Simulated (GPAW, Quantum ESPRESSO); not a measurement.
Consider CsI (Fm-3m).

```xyz
2
Lattice="0.0000 3.9051 3.9051 3.9051 0.0000 3.9051 3.9051 3.9051 0.0000" Properties=species:S:1:pos:R:3 pbc="T T T"
Cs    0.0000    0.0000    0.0000
I     3.9051    3.9051    3.9051
```

Absorber: atom 2, with 6 Cs at 3.91 Å (octahedral, site symmetry m-3m). Method: Quantum ESPRESSO XSpectra, LDA, full core hole (charged cell), 2-atom cell with 5.5 Å between holes, 4×4×4 k points, dipole transitions, Lorentzian half width 5.3 eV.

Q: Predict the near-edge structure at the I K edge.

Main maxima up to 30 eV above the zero (height): 20.8 eV (1.29). A K edge sees empty p states on the absorber. 

The I K spectrum (energy from the lowest empty level; intensity scaled to a mean of 1 over the first 20 eV; the points at xe0, where the cut of filled states can leave a spike, are interpolated):

| E (eV) | intensity |
| --- | --- |
| -2.0 | 0.42 |
| -1.0 | 0.47 |
| 0.0 | 0.53 |
| 1.0 | 0.60 |
| 2.0 | 0.67 |
| 3.0 | 0.75 |
| 4.0 | 0.81 |
| 5.0 | 0.87 |
| 6.0 | 0.91 |
| 7.0 | 0.95 |
| 8.0 | 0.97 |
| 9.0 | 1.00 |
| 10.0 | 1.02 |
| 11.0 | 1.04 |
| 12.0 | 1.06 |
| 13.0 | 1.09 |
| 14.0 | 1.12 |
| 15.0 | 1.15 |
| 16.0 | 1.18 |
| 17.0 | 1.22 |
| 18.0 | 1.25 |
| 19.0 | 1.28 |
| 20.0 | 1.28 |
| 21.0 | 1.28 |
| 22.0 | 1.27 |
| 23.0 | 1.26 |
| 24.0 | 1.25 |
| 25.0 | 1.24 |
| 26.0 | 1.24 |
| 27.0 | 1.24 |
| 28.0 | 1.24 |
| 29.0 | 1.26 |
| 30.0 | 1.27 |
| 31.0 | 1.29 |
| 32.0 | 1.31 |

XSpectra leaves a spike where filled states are cut (about half a line width round xe0); it is interpolated away in tables and plots. The holes are only 5.5 Å apart, so the shape is probably not converged with cell size; no larger cell was run here. Lifetime broadening is put in by hand, and intensities beyond about 20 eV depend on it and on the partial waves. The structure is a computed Materials Project entry and may be a hypothetical form.

Measured cost of the runs behind these results (LDA, CsI, 2 atoms, cutoff 40 Ry), all on 4 MPI ranks of Arm Neoverse V2, shared host:

| program | run | k-mesh | core hole | wall time |
| --- | --- | --- | --- | --- |
| Quantum ESPRESSO's pw.x | SCF | 6×6×6 | – | 10 s |
| Quantum ESPRESSO's pw.x | SCF | 4×4×4 | FCH | 10 s |
| Quantum ESPRESSO's xspectra.x | absorption spectrum | 4×4×4 | FCH | 4.6 s |

Each time is that of one step. Some steps read the files of earlier runs, which need not all be listed here.

[Banner, clock and machine lines of the logs are left out without a mark of their own.]

[Logs are printed without paths, hosts, clocks, repeated set-up lines and the standing remarks that a program may print on its own settings, such as how far it seeks lower states.]

[Hosts, paths, dates, database ids (printed as entryN), source tags and the programs' standing remarks are cut or masked in the printed files.]

[Lists of maxima count a maximum above −3 eV only where it reaches 4 % of the highest in the window and stands out from its surroundings by 2 % of it (1.5 % where it reaches 55 %); shoulders and weaker maxima are passed over, and of the rest the first, up to two pre-edge ones and the few strongest are named.]

[This study's Quantum ESPRESSO runs used version 7.5.]
